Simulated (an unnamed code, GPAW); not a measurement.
# Energy-loss spectra of CdCl2 (model structure) at finite momentum

What would EELS show for CdCl2 (model structure) at finite q? The cell was made here by substitution or stacking, whether or not such a phase is known. The cell is first relaxed with the unnamed code.

Program: GPAW 26.7.0. Level of theory: DFT, PBE, plane-wave PAW (GPAW data sets), scalar-relativistic, RPA, finite momentum transfer. Results are calculated unless marked as measured.

### 1. Set-up

The cell holds 3 atoms: 1 Cd and 2 Cl. Cell: a = 3.925 Å, b = 3.925 Å, c = 29.459 Å, α = 90.0°, β = 90.0°, γ = 90.0°. All Zn replaced by Cd in a single layer of ZnCl2. Vacuum lies along c. The height across the vacuum is the one that the program set for its solve, not the one typed.

Structure file:

```cif
data_structure
_symmetry_space_group_name_H-M 'P 1'
_symmetry_Int_Tables_number 1
_cell_length_a 3.9247
_cell_length_b 3.9247
_cell_length_c 29.4590
_cell_angle_alpha 90.000
_cell_angle_beta 90.000
_cell_angle_gamma 90.000
_cell_volume 453.77
loop_
_atom_site_label
_atom_site_type_symbol
_atom_site_fract_x
_atom_site_fract_y
_atom_site_fract_z
_atom_site_occupancy
Cd1 Cd 0.00000 0.00000 0.31684 1
Cl2 Cl 0.50000 0.00000 0.36486 1
Cl3 Cl 0.00000 0.50000 0.26881 1
```

### 2. Relaxation

Spectra hang on bond lengths, so the cell is first brought to its minimum.

This step: DFT, PBE, plane-wave PAW, default files, scalar-relativistic, relaxation (unnamed code).

Input file input.yaml:

```yaml
crystal:
  lattice:
    - [3.92472393, 0.0, 0.0]
    - [0.0, 3.92472393, 0.0]
    - [0.0, 0.0, 18.6675]
  atoms:
    - { symbol: Cd, position: [0.0, 0.0, 0.5] }
    - { symbol: Cl, position: [0.5, 0.0, 0.57578716] }
    - { symbol: Cl, position: [0.0, 0.5, 0.42421284] }
  periodic: [true, true, false]
kpoints:
  mp_grid: { grid: [6, 6, 1] }
scf:
  occupations: { method: fermi_dirac, width: 0.05 }
hamiltonian:
  xc: pbe
output:
  forces: true
  stress: true
  write_density: true
  write_potential: true
  elf: true
  volumetric_format: npy
relax:
  f_tol: 0.02
  max_steps: 50
  cell: {}
```

Started as:

```console
$ dft run input.yaml --threads 1 --pin off --max-ram 4096MiB --backend cpu --events-out ev --progress --plain --runs-dir out
```

Numbers of over 12 decimals in the logs are rounded to 6 here.

What it wrote:

```text
[...]
--- Relaxed structure (6 steps of the walk, 6 accepted, 1 SCFs on fresh bases) ---
  F+E_penalty+E_count = -10416.62395106 eV   max|allowed force component| = 8.629e-4 eV/Å   (the final SCF, on the basis selected at the relaxed cell)
  cell:  # Å, volume = 489.1406 Å³
    - [4.074813, 0, 0]
    - [0, 4.074813, 0.0]
    - [0, 0.0, 29.4590272372]
  atoms:
    - { symbol: Cd, position: [0, 0, 0.316838] }
    - { symbol: Cl, position: [0.5, 0, 0.366519] }
    - { symbol: Cl, position: [0, 0.5, 0.267157] }
[key lines of the parts left out:]
SCF converged after 6 iterations
Free energy (F): -10416.623951 eV
Fermi energy:    -6.083453 eV
P = ½ c Tr σ = 0.0045 N/m
```

Run time: 45 s. Hardware: 1 thread of Arm Neoverse V2, shared host; peak memory 0.54 GiB.

With the open boundary the program solves in a cell lengthened to 29.5 Å along the normal; volumes below are of that cell.

The steps of the relaxation:

| step | energy less that of the first step (eV) | largest force component (eV/Å) | volume (Å³) |
| --- | --- | --- | --- |
| 1 | 0.0000 | 0.8315 | 453.77 |
| 2 | -0.1132 | 0.0461 | 462.77 |
| 3 | -0.1183 | 0.0110 | 468.81 |
| 4 | -0.1241 | 0.0499 | 483.61 |
| 5 | -0.1249 | 0.0261 | 488.45 |
| 6 | -0.1250 | 0.0009 | 489.14 |
| 7* | -0.1258 | 0.0009 | 489.14 |

Relaxation steps marked * repeat the geometry before them on a plane-wave basis chosen anew for their cell, so energy and pressure can jump there.

Forces are held to the 8 operations that the run works with; a distortion that breaks them can't arise in this run.

| cell as run | before | after | change |
| --- | --- | --- | --- |
| a (Å) | 3.925 | 4.075 | +3.8 % |
| b (Å) | 3.925 | 4.075 | +3.8 % |

The atoms that moved most (Å, along periodic axes as changes of fractional coordinates times the final cell, across vacuum about the mean position):

| atom | dx | dy | dz | length |
| --- | --- | --- | --- | --- |
| Cl3 | 0.000 | 0.000 | -0.049 | 0.049 |
| Cl2 | 0.000 | 0.000 | 0.049 | 0.049 |

Final coordinates:

```xyz
3
Lattice="4.0748 0.0000 0.0000 0.0000 4.0748 0.0000 0.0000 0.0000 29.4590" Properties=species:S:1:pos:R:3
Cd    0.0000    0.0000    9.3338
Cl    2.0374    0.0000   10.7973
Cl    0.0000    2.0374    7.8702
```

The relaxation ends with a largest force component of 8.6e-4 eV/Å.

### 3. Ground state

First the ground state: is it a metal or has it a gap?

This step: DFT, PBE, plane-wave PAW (GPAW data sets), scalar-relativistic, ground state (GPAW 26.7.0).

The cell differs from the one that the last finished run ended in (c 29.459 → 18.668 Å).

Input file gs.py:

```python
from ase import Atoms
from ase.dft.bandgap import bandgap
from gpaw import GPAW, PW, FermiDirac

atoms = Atoms(['Cd', 'Cl', 'Cl'],
              cell=[[4.074812742000, 0.000000000000, 0.000000000000],
                    [0.000000000000, 4.074812742000, 0.000000000000],
                    [0.000000000000, 0.000000000000, 18.667500000000]],
              scaled_positions=[[0.000000000000, 0.000000000000, 0.500000000000],
                                [0.500000000000, 0.000000000000, 0.578401323300],
                                [1.000000000000, 0.500000000000, 0.421598676700]],
              pbc=[True, True, False])
atoms.calc = GPAW(mode=PW(500), xc='PBE', kpts={'size': (6, 6, 1), 'gamma': True},
                  occupations=FermiDirac(0.05), maxiter=150, txt='gs.txt')
print('energy (eV)', atoms.get_potential_energy())
print('Fermi level (eV)', atoms.calc.get_fermi_level())
print('valence electrons', atoms.calc.get_number_of_electrons())
print('gap (eV)', bandgap(atoms.calc, output=None)[0])
print('direct gap (eV)', bandgap(atoms.calc, direct=True, output=None)[0])
atoms.calc.write('gs.gpw')
```

Started as:

```console
$ OMP_NUM_THREADS=1 python gs.py
```

What it wrote:

```text
__  _  _
 | _ |_)|_||  |
 |__||  | ||/\| - 26.7.0

Versions:
  Python: 3.12.14
  ASE:    3.29.0
  Numpy:  2.5.5
  Scipy:  1.18.1
  Libxc:  7.0.0

Input parameters:
  mode=PW(ecut=500.0),
  kpts=MonkhorstPack(size=(6, 6, 1), gamma=True),
  maxiter=150,
  occupations=Occupations(name='fermi-dirac', width=0.05, fixmagmom=False),
  xc=XC(name='PBE')

Diagonalizing LCAO Hamiltonian
Converting LCAO to pw mode
    .---------.
[...]
|          6 |       -11.653 |     2.000 |
[...]
|         15 |         1.869 |     0.000 |
|         16 |         2.058 |     0.000 |

Gap: 3.638 eV
Transition (v -> c):
  (s=0, k=0, n=12, [0.00, 0.00, 0.00]) -> (s=0, k=0, n=13, [0.00, 0.00, 0.00])
No difference between direct/indirect transitions
vacuum-level: 2.241  # V

--- standard output ---
energy (eV) -7.693837
Fermi level (eV) -3.690209
valence electrons 26.0
gap (eV) 3.638121
direct gap (eV) 3.638121
[key lines of the parts left out:]
Converged in 9 steps
Free energy:      -7.693837
dipole moment: (-28.556630, -28.556630, -0.000022)  # |e|*Ang
```

Read-outs, printed or worked out from the files:

- energy: -7.694 eV
- Fermi energy: -3.690 eV
- gap on the k-mesh: 3.638 eV
- direct gap on the mesh: 3.638 eV
- electrons: 26

There is a gap, 3.64 eV on this mesh (points off the mesh can give less).

### 4. Bands for the response

At the fixed density, many empty bands are solved on the mesh of the response, since the spectrum sums over them.

This step: DFT, PBE, plane-wave PAW (GPAW data sets), scalar-relativistic, bands at fixed density (GPAW 26.7.0).

Input file nscf.py:

```python
from ase.dft.bandgap import bandgap
from gpaw import GPAW, FermiDirac

calc = GPAW('gs.gpw').fixed_density(kpts={'size': (16, 16, 1), 'gamma': True}, nbands=65, convergence={'bands': 59},
                                    occupations=FermiDirac(0.001), txt='nscf.txt')
print('gap (eV)', bandgap(calc, output=None)[0])
print('direct gap (eV)', bandgap(calc, direct=True, output=None)[0])
print('top band over the Fermi level (eV)', min(calc.get_eigenvalues(kpt=k)[58] for k in range(len(calc.get_ibz_k_points()))) - calc.get_fermi_level())
calc.write('full.gpw', mode='all')
```

Started as:

```console
$ OMP_NUM_THREADS=1 python nscf.py
```

What it wrote:

```text
Diagonalizing LCAO Hamiltonian
Converting LCAO to pw mode
convergence criteria:
- Maximum integral of absolute [eigenst]ate change: 4e-08 eV^2 / valence electron
maximum number of iterations: 150

SCF iterations
|iter     |      energy | eigst |  dens |
|iter:   1||             | +3.67 |       |
|iter:   2||             | +2.25 |       |
|iter:   3||             | +1.27 |       |
[...]
|iter:  14||             | -6.61 |       |
|iter:  15||             | -7.05 |       |
|iter:  16||             | -7.48c|       |
SCF steps: 16
  __  _  _
 | _ |_)|_||  |
 |__||  | ||/\| - 26.7.0

Versions:
  Python: 3.12.14
  ASE:    3.29.0
  Numpy:  2.5.5
  Scipy:  1.18.1
  Libxc:  7.0.0

Input parameters:
  mode=PW(ecut=500.0),
  convergence={'bands': 59},
  gpts=array([24, 24, 98]),
  kpts=MonkhorstPack(size=(16, 16, 1), gamma=True),
  maxiter=150,
  nbands=65,
  occupations=Occupations(name='fermi-dirac', width=0.001, fixmagmom=False),
  parallel={},
  xc=XC(name='PBE')

--- standard output ---
gap (eV) 3.638121
direct gap (eV) 3.638121
top band over the Fermi level (eV) 18.200076
```

### 5. Loss at finite momentum

The inverse dielectric function at finite momentum is what electrons and inelastic X-rays measure.

This step: DFT, PBE, plane-wave PAW (GPAW data sets), scalar-relativistic, RPA, finite momentum transfer (GPAW 26.7.0).

Input file eels.py:

```python
import numpy as np
from gpaw.response.df import DielectricFunction

df = DielectricFunction('full.gpw', frequencies={'type': 'nonlinear', 'domega0': 0.03, 'omega2': 8},
                        ecut=30,
                        eta=0.1,
                        nbands=59,
                        truncation='2D',
                        txt='df.txt')
for i, q_c in enumerate([[0.0625000000, 0.0000000000, 0.0000000000], [0.1875000000, 0.0000000000, 0.0000000000], [0.3125000000, 0.0000000000, 0.0000000000], [0.5000000000, 0.0000000000, 0.0000000000], [0.7500000000, 0.0000000000, 0.0000000000], [1.0000000000, 0.0000000000, 0.0000000000]]):
    df.get_eels_spectrum(xc='RPA', q_c=np.array(q_c), filename=f'eels_{i}.csv')
```

Started as:

```console
$ OMP_NUM_THREADS=1 python eels.py
```

What it wrote:

```text
Using integrator: PointIntegrator
NonLinearFrequencyDescriptor(from 0.000 to 35.033 eV, 416 points)
Nonperiodic BCs:  [False False  True]
Using integrator: PointIntegrator
NonLinearFrequencyDescriptor(from 0.000 to 35.033 eV, 416 points)
Nonperiodic BCs:  [False False  True]

Calculating chi0 body with:
    Ground state adapter containing:
    Number of spins: 1
    Number of kpoints: 256
    Number of irreducible kpoints: 45
    Number of completely occupied states: 13
    Number of partially occupied states: 13

    Linear response parametrization:
    q_c: [0.0625, 0.0, 0.0]
    Number of frequency points: 416
    Planewave cutoff: 30.0
    Number of bands: 59
    Number of planewaves: 111
    Broadening (eta): 0.1

Integrating chi0 body.

Symmetries of q_c:
    Direct symmetries (Uq -> q): 2
    Indirect symmetries (TUq -> q): 2
In total 4 allowed symmetries.

144 groups of equivalent kpoints. 43.75% reduction.

Integral kind: spectral function
```

This step gave:

* centre of weight of the strongest loss peak in the window: 11.02 eV

The loss function −Im 1/ε(q,E) has structure finer than the step of the table below, so its rows give means over 1 eV, whole bins alone (the curve runs from 0 to 18.2 eV). Peaks (eV: height): q = 0.10 Å⁻¹ 5.7: 0.426, 8.3: 0.543, 11.4: 0.598, 12.8: 0.459; q = 0.29 Å⁻¹ 8.4: 0.290, 11.6: 0.390, 13.6: 0.377, 15.6: 0.292; q = 0.48 Å⁻¹ 6.8: 0.206, 8.3: 0.207, 14.0: 0.289; q = 0.77 Å⁻¹ 7.0: 0.101, 8.3: 0.160, 12.8: 0.188, 14.1: 0.185; q = 1.16 Å⁻¹ 8.4: 0.0933, 12.6: 0.130, 14.5: 0.133, 15.9: 0.140.

The momentum lies along (1.00, 0.00, 0.00); shown as far as the bands summed reach, 18 eV; for a sheet the height is as the program scales it. Loss function −Im 1/ε(q,E) against energy loss; means over each step:

| energy loss (eV) | q = 0.10 Å⁻¹ | q = 0.29 Å⁻¹ | q = 0.48 Å⁻¹ | q = 0.77 Å⁻¹ | q = 1.16 Å⁻¹ |
| --- | --- | --- | --- | --- | --- |
| 1 | 0.00124 | 6.2e-4 | 4.1e-4 | 2.7e-4 | 1.9e-4 |
| 2 | 0.00315 | 0.00149 | 9.5e-4 | 6.3e-4 | 4.2e-4 |
| 3 | 0.0103 | 0.00379 | 0.00209 | 0.00129 | 8.8e-4 |
| 4 | 0.119 | 0.0454 | 0.0206 | 0.00889 | 0.00646 |
| 5 | 0.228 | 0.0847 | 0.0588 | 0.0385 | 0.0193 |
| 6 | 0.311 | 0.158 | 0.0775 | 0.0461 | 0.0396 |
| 7 | 0.241 | 0.136 | 0.119 | 0.0740 | 0.0382 |
| 8 | 0.377 | 0.202 | 0.151 | 0.124 | 0.0635 |
| 9 | 0.414 | 0.227 | 0.155 | 0.0950 | 0.0672 |
| 10 | 0.407 | 0.235 | 0.161 | 0.117 | 0.0881 |
| 11 | 0.525 | 0.294 | 0.208 | 0.145 | 0.104 |
| 12 | 0.437 | 0.345 | 0.252 | 0.161 | 0.112 |
| 13 | 0.432 | 0.330 | 0.252 | 0.181 | 0.118 |
| 14 | 0.368 | 0.349 | 0.269 | 0.174 | 0.125 |
| 15 | 0.272 | 0.256 | 0.215 | 0.151 | 0.116 |
| 16 | 0.281 | 0.273 | 0.230 | 0.165 | 0.130 |
| 17 | 0.231 | 0.233 | 0.217 | 0.176 | 0.116 |

### 6. What came out

```yaml
centre_of_weight_of_the_strongest_loss_peak_in_the_window: 11.0 eV
```

In words: At q = 0.10 Å⁻¹ the loss function has distinct maxima near 5.7 eV, 8.3 eV, 11.4 eV and 12.9 eV. Heights and fine structure depend on the k-mesh and the broadening typed. The window ends at 18 eV, and stronger loss can lie above it. Excitons are missing, and the PBE gap sets the onset of loss too low as a rule.

[Machine, clock and banner lines and Python warnings are left out of the logs.]

[Logs are printed without paths, hosts, clocks, repeated set-up lines and the standing remarks that a program may print on its own settings, such as how far it seeks lower states.]

[Hosts, paths, dates, database ids (printed as entryN), source tags and the programs' standing remarks are cut or masked in the printed files.]
